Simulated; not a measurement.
# Se_F-Ge_Y (−1) in a 64-atom cell of YF3 (Pnma), part 3 of 3

One charge state (−1) of a complex in YF3 (Pnma), run in a cell of 64 host atoms with 1 F and 1 Y taken out and 1 Se and 1 Ge put in.

Plane-wave PAW DFT, PBEsol; relaxation and single points of a defect supercell at fixed charge in a uniform background.

So far. Step 3 (Single point): Under PBEsol at the first k-point of a 2×2×2 shifted mesh, the highest filled state is spin up, spread over 5 of 64 atoms, and the lowest empty one, 0.60 eV above it, is spin down, spread over 5 of 64 atoms.

## 4. A run that was set up wrongly

Level of this step: plane-wave DFT, PBEsol; single point of a charged defect supercell on the structure relaxed with PBEsol, settings changed.

The same state is set up once more, with less care.

File qm1_M1.try0/input.yaml:

```yaml
crystal:
  lattice:
    - [6.33103601, 6.83936156, 0.0]
    - [-6.33103601, 6.83936156, 0.0]
    - [0.0, 0.0, 8.73806166]
  atoms:
    - { symbol: "Y", position: [0.17590037, 0.56939424, 0.45496866] }
    - { symbol: "Y", position: [0.69093368, 0.05725951, 0.46892662] }
    - { symbol: "Y", position: [0.05807298, 0.19426697, 0.21742371] }
    - { symbol: "Y", position: [0.55685836, 0.68877972, 0.21637022] }
    - { symbol: "Y", position: [0.44419766, 0.30185188, 0.26536035] }
    - { symbol: "Y", position: [0.9357651, 0.81180803, 0.27520665] }
    - { symbol: "Y", position: [0.30523892, 0.9353822, 0.02951752] }
    - { symbol: "Y", position: [0.80485898, 0.44093053, 0.02150006] }
    - { symbol: F, position: [0.29797399, 0.13196464, 0.18781406] }
    - { symbol: F, position: [0.79904649, 0.63578787, 0.18418682] }
    - { symbol: F, position: [0.45229546, 0.10737629, 0.43276048] }
    - { symbol: F, position: [0.93876425, 0.618709, 0.43164906] }
    - { symbol: F, position: [0.35557597, 0.70244639, 0.07111907] }
    - { symbol: F, position: [0.86398747, 0.19741349, 0.06157257] }
    - { symbol: F, position: [0.38186948, 0.55363334, 0.30745818] }
    - { symbol: F, position: [0.88460123, 0.05243123, 0.31034693] }
    - { symbol: F, position: [0.38493545, 0.86527053, 0.29347142] }
    - { symbol: F, position: [0.8891547, 0.36538978, 0.29352495] }
    - { symbol: F, position: [0.34991247, 0.39435915, 0.05723173] }
    - { symbol: F, position: [0.86331763, 0.88499415, 0.04240164] }
    - { symbol: F, position: [0.1377055, 0.11816826, 0.45670451] }
    - { symbol: F, position: [0.63474318, 0.61072729, 0.45318619] }
    - { symbol: F, position: [0.10722519, 0.63907542, 0.20104132] }
    - { symbol: F, position: [0.61510656, 0.12592313, 0.20284313] }
    - { symbol: F, position: [0.10925989, 0.95053607, 0.18514182] }
    - { symbol: F, position: [0.6130072, 0.44872816, 0.18530847] }
    - { symbol: F, position: [0.12805876, 0.80969546, 0.4321094] }
    - { symbol: F, position: [0.65633252, 0.29064893, 0.42149984] }
    - { symbol: F, position: [0.04481812, 0.38850482, 0.06163214] }
    - { symbol: F, position: [0.5494225, 0.88354461, 0.06133408] }
    - { symbol: F, position: [0.19638068, 0.36365518, 0.3082625] }
    - { symbol: F, position: [0.6973864, 0.8626572, 0.31026564] }
    - { symbol: "Y", position: [0.1897879, 0.55608188, 0.96144994] }
    - { symbol: "Y", position: [0.69250042, 0.05489119, 0.9697966] }
    - { symbol: "Y", position: [0.06197863, 0.19164852, 0.71779103] }
    - { symbol: "Y", position: [0.55434063, 0.6819131, 0.71640568] }
    - { symbol: Ge, position: [0.4411833, 0.27191824, 0.78652214] }
    - { symbol: "Y", position: [0.93904951, 0.81018749, 0.77622752] }
    - { symbol: "Y", position: [0.3097101, 0.94209374, 0.52714488] }
    - { symbol: "Y", position: [0.80930808, 0.44039829, 0.53066932] }
    - { symbol: F, position: [0.30576843, 0.12696929, 0.69679462] }
    - { symbol: F, position: [0.80493025, 0.64695303, 0.67856782] }
    - { symbol: F, position: [0.44830945, 0.10713421, 0.94599037] }
    - { symbol: F, position: [0.94524422, 0.61412978, 0.93241214] }
    - { symbol: F, position: [0.3541465, 0.71174872, 0.55527358] }
    - { symbol: F, position: [0.86476101, 0.1968075, 0.5659833] }
    - { symbol: F, position: [0.38074709, 0.57775717, 0.82592214] }
    - { symbol: F, position: [0.88532557, 0.05067914, 0.810644] }
    - { symbol: F, position: [0.38723776, 0.86566477, 0.79565048] }
    - { symbol: F, position: [0.89781627, 0.3574251, 0.79978806] }
    - { symbol: Se, position: [0.40745566, 0.40755263, 0.56137722] }
    - { symbol: F, position: [0.86381758, 0.89032278, 0.54173474] }
    - { symbol: F, position: [0.13510299, 0.11176197, 0.95382604] }
    - { symbol: F, position: [0.63279146, 0.62076939, 0.96059317] }
    - { symbol: F, position: [0.10715537, 0.64033981, 0.69484783] }
    - { symbol: F, position: [0.60623804, 0.13265162, 0.71116905] }
    - { symbol: F, position: [0.1138471, 0.94973493, 0.68607715] }
    - { symbol: F, position: [0.65513509, 0.45544026, 0.71932859] }
    - { symbol: F, position: [0.13292803, 0.80001486, 0.93486749] }
    - { symbol: F, position: [0.63535192, 0.2913499, 0.94658366] }
    - { symbol: F, position: [0.0466347, 0.39037625, 0.55705169] }
    - { symbol: F, position: [0.55173678, 0.8836433, 0.56089198] }
    - { symbol: F, position: [0.1898616, 0.36113423, 0.81435208] }
    - { symbol: F, position: [0.69736915, 0.86376227, 0.8101657] }
  host:
    repeats: [1, 1, 2]
    atoms:
      - { symbol: "Y", position: [0.19045052, 0.55954948, 0.93865484] }
      - { symbol: "Y", position: [0.69045052, 0.05954948, 0.93865484] }
      # ... 30 more atoms of the perfect host
total_charge: -1
basis:
  ecutwfc: 420
  xc_grid: 2
hamiltonian:
  xc: pbesol
kpoints:
  mp_grid: { grid: [1, 1, 1] }
magnetization:
  spin_polarized: true
  initial_magnetization: 1
  spin_locking: { lock_magnetization: hard }
scf:
  occupations: { method: fixed }
  max_iter: 3
output:
  forces: true
  eigenvalues: true
  charged_corrections:
    epsilon: [2.82, 2.74, 2.68]
    static_epsilon: [10.04, 9.91, 15.72]
    defect_position: [0.402248, 0.347752, 0.66232]
```

On the command line:

```bash
dft run input.yaml --threads 4 --pin off --max-ram 6594MiB --backend cpu --events-out ev --progress --plain --runs-dir out
```

Numbers of over 12 decimals in the logs are rounded to 6 here.

The log of the run:

```text
[... repeated set-up lines and file paths are left out, and long positions are rounded to six places ...]
Engine: dft, aarch64-unknown-linux-gnu
Pseudopotentials: kind: paw
Pseudopotential: Y, paw, valence charge 11, recommended cutoff 420 eV (normal), Y.paw
Pseudopotential: F, paw, valence charge 7, recommended cutoff 420 eV (normal), F.paw
Pseudopotential: Ge, paw, valence charge 14, recommended cutoff 420 eV (normal), Ge.paw
Pseudopotential: Se, paw, valence charge 16, recommended cutoff 420 eV (normal), Se.paw
Functional definition: PBEsol
  exchange = pbesol_x
  correlation = pbesol_c
Crystal: 64 atoms, lattice volume = 756.720 Å³
Basis set: ecut = 420 eV, 14795 PW (Γ), exchange–correlation on 128×128×120 points (8 copies of the dense FFT grid, shifted against one another)
Bands: 327, of which v1, the nominal top of the filled ones, is band 263 counted from 1 (262 counted from 0)
Symmetry: 1 space group operations
Space group: P1 (ITA 1), of the structure as read, at distance tolerance 9.1e-5 Å
Magnetic group: BNS 1.1 (UNI 1), of the structure as read, at distance tolerance 9.1e-5 Å
k-points: 1
Non-local potential: Y, projectors of the file, l = 0: 3, l = 1: 2, l = 2: 2, l = 3: 1
Non-local potential: F, projectors of the file, l = 0: 2, l = 1: 2, l = 2: 1
Non-local potential: Ge, projectors of the file, l = 0: 2, l = 1: 2, l = 2: 3, l = 3: 1
Non-local potential: Se, projectors of the file, l = 0: 2, l = 1: 2, l = 2: 3, l = 3: 1
PAW form: soft (Blöchl's): semilocal exchange-correlation on the pseudo side does not see the compensation charge
PAW frozen core: Y, regenerated for the run's functional, and the local potential with it (the file was generated under x = pbe(κ = 0.804, μ = 0.219515), c = pbe(β = 0.066725))
[...]
PAW frozen core: Ge, regenerated for the run's functional, and the local potential with it (the file was generated under x = pbe(κ = 0.804, μ = 0.219515), c = pbe(β = 0.066725))
PAW frozen core: Se, regenerated for the run's functional, and the local potential with it (the file was generated under x = pbe(κ = 0.804, μ = 0.219515), c = pbe(β = 0.066725))
PAW one-centre angular grid: Y, 590 points (default); XC on 64 Gauss nodes
PAW one-centre angular grid: F, 110 points (default); XC on 64 Gauss nodes
PAW one-centre angular grid: Ge, 590 points (default); XC on 64 Gauss nodes
PAW one-centre angular grid: Se, 590 points (default); XC on 64 Gauss nodes
Initial density: superposition of atomic densities (chi_scale 0.1, normalization cell, long waves kept (reshape's long-wave potential 0.60 eV rms))
Starting moments: Σ|m| = 1 μB on 64 of 64 sites
Initial wavefunctions: pseudopotential atomic-orbital guess
Functional: x = pbesol(κ = 0.804, μ = 0.123457), c = pbesol(β = 0.046)
SCF iter   1: F=—  HF=-104369.640393 eV  |F-HF|=—  |Δ(HF+E_count)|=         —  Δρ=6.21e-2 (↑6.13e-2 ↓6.21e-2)  dr2=1.26e2  dr2_m=1.14e-1  M=1.000 μB ∫|m|=1.085 μB  β_m=0.30  ethr=3.10e-3  ⟨swp⟩=12.5  Hψ=6021  notcnv=0
preconditioner: auto → Resta (q_TF=auto, 2.567 Å⁻¹)  ε∞=4.5  [insulator: Δε(μ)=0.109 eV  Ē_g=15.795 eV  n_scr=218 (ndim 8)  ℏωp=29.4 eV  f_vac=0.000  ε∞_Penn≈4.5]
spin=Collinear: Resta preconditioning applied to the charge; magnetization (m = ρ↑ − ρ↓) channel mixes plain (no charge-response kernel on spin).
SCF iter   2: F=—  HF=-104344.316921 eV  |F-HF|=—  |Δ(HF+E_count)|=    2.53e1  Δρ=2.39e-2 (↑2.39e-2 ↓2.38e-2)  dr2=2.98e1  dr2_m=8.44e-2  M=1.000 μB ∫|m|=1.114 μB  β_m=0.40  ethr=3.10e-3  ⟨swp⟩=9.5  Hψ=5311  notcnv=0
SCF iter   3: F=—  HF=-104336.944330 eV  |F-HF|=—  |Δ(HF+E_count)|=    7.37e0  Δρ=1.01e-2 (↑1.00e-2 ↓1.01e-2)  dr2=6.37e0  dr2_m=2.71e-2  M=1.000 μB ∫|m|=1.106 μB  β_m=0.60  ethr=3.10e-3  ⟨swp⟩=8.0  Hψ=4992  notcnv=0
Error: did not converge after 3 iterations: dr2 = 6.37e0 (threshold 1.00e-7), under the density mixer `msr1`, which `scf.mixing.algorithm: auto` chose by the deck's other keys (type `scf.mixing.algorithm: msr1` to keep it); [...]
```

Wall time 14 s (4 threads of Arm Neoverse V2, shared host); peak memory 1.5 GiB.

No converged result was reached; the numbers in the log don't describe the system.

The program's message: “Error: did not converge after 3 iterations: dr2 = 6.37e0 (threshold 1.00e-7), under the density mixer `msr1`, which `scf.mixing.algorithm: auto` chose by the deck's other keys (type `scf.mixing.algori …”

The fault put into the input: too few SCF iterations.

What was changed: scf.max_iter = 3.

From the caveats of place-levels on the PBEsol run of this state at a 2×2×2 shifted mesh, each cut to its opening words:

- charge −1 (1 μB): how wide its charge is, is not read beside other atoms or cores, and a band state would take no correction

## 5. Summary of results

```yaml
charge: −1
total_moment: 1.00 μB, locked in the input
energy_gained_in_the_first_finished_relaxation_of_this_state_as_set_up: 3.56 eV, from the randomly displaced start
largest_displacement_from_the_ideal_sites: 0.50 Å
atoms_nearest_to_the_centre: Se 1.05, Ge 1.33, F 2.33, F 2.38, F 2.57, F 2.68, F 2.69 Å
correction_by_place_levels_image_charge_and_alignment_pbesol: 0.03 eV
highest_filled_state_at_the_first_k_point: spin up, spread over 5 of 64 atoms
lowest_empty_state_at_the_first_k_point: 0.60 eV above it, spin down, spread over 5 of 64 atoms
largest_moment_in_an_atom_s_sphere: 0.22 μB on Se51
largest_contact_hyperfine_coupling: -740 MHz (73Ge, Ge37)
```

**Reading.** At charge −1 the cell relaxes by 3.56 eV from its start (a figure that depends in part on that start) in its first finished relaxation; after the last one (PBEsol) atoms stand up to 0.50 Å from the ideal sites; at the first k-point the highest filled state is spread over 5 of 64 atoms and the lowest empty one lies 0.60 eV above it. place-levels (PBEsol) holds charge −1 at 1 μB, and puts (0/−1) at 4.21 eV above the valence top, with a gap of 7.89 eV. The energy fell by 3.557 eV from the randomly displaced start; against the sites as typed, Se51 ends farthest off, by 0.50 Å, once the mean shift is taken out. What this leaves open: the images are only 8.7 Å apart; PBEsol makes the gap too small and tends to spread out bound carriers.

[Logs are printed without paths, hosts, clocks, repeated set-up lines and the standing remarks that a program may print on its own settings, such as how far it seeks lower states.]

[Hosts, paths, dates, database ids (printed as entryN), source tags and the programs' standing remarks are cut or masked in the printed files.]

[A defect's name tells the site on which it was built; relaxed atoms can leave that site.]

[For some hosts the program warned that the k-mesh of the response run may be too coarse for force constants and the static dielectric constant; such warnings are not shown here.]
